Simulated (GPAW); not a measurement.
Records of electronic-structure calculations.

## Energy-loss spectra of AlN at finite momentum

It takes space group F-43m (No. 216, cubic). Conventional cell: a = 4.368 Å, b = 4.368 Å, c = 4.368 Å, α = 90.00°, β = 90.00°, γ = 90.00°. Nearest to Al lie 4 N at 1.89 Å. Nearest to N lie 4 Al at 1.89 Å. Farther neighbours and most contacts between anions are not listed.

| Quantity | Value |
| --- | --- |
| method | DFT, PBE, plane-wave PAW (GPAW data sets), scalar-relativistic, RPA, finite momentum transfer (and 3 further levels or steps) |
| program | GPAW 26.7.0 |
| settings of one run | response mesh 18×18×18, line width 0.2 eV, local field cutoff 60 eV, cutoff 500 eV, momentum 0.138 Å⁻¹, RPA kernel |
| cost | 4 runs, 3 min in all on 1 thread of Arm Neoverse V1, shared host (the runs of this entry) |
| notes | The window ends at 36 eV, and stronger loss can lie above it. Excitons are missing, and the PBE gap shifts the onset of loss. |
| centre of weight of the strongest loss peak in the window (loss at finite momentum, q = 0.14 per Å) | 21.5 eV |
| centre of weight of the strongest loss peak in the window (loss with ALDA, q = 0.14 per Å) | 21.5 eV |

The centre of weight of the loss peak changes by under 1 % in “loss with ALDA”. At q = 0.14 Å⁻¹ the loss function has distinct maxima near 21.6 eV and 25.4 eV. 

[Hosts, paths, dates, database ids (printed as entryN), source tags and the programs' standing remarks are cut or masked in the printed files.]
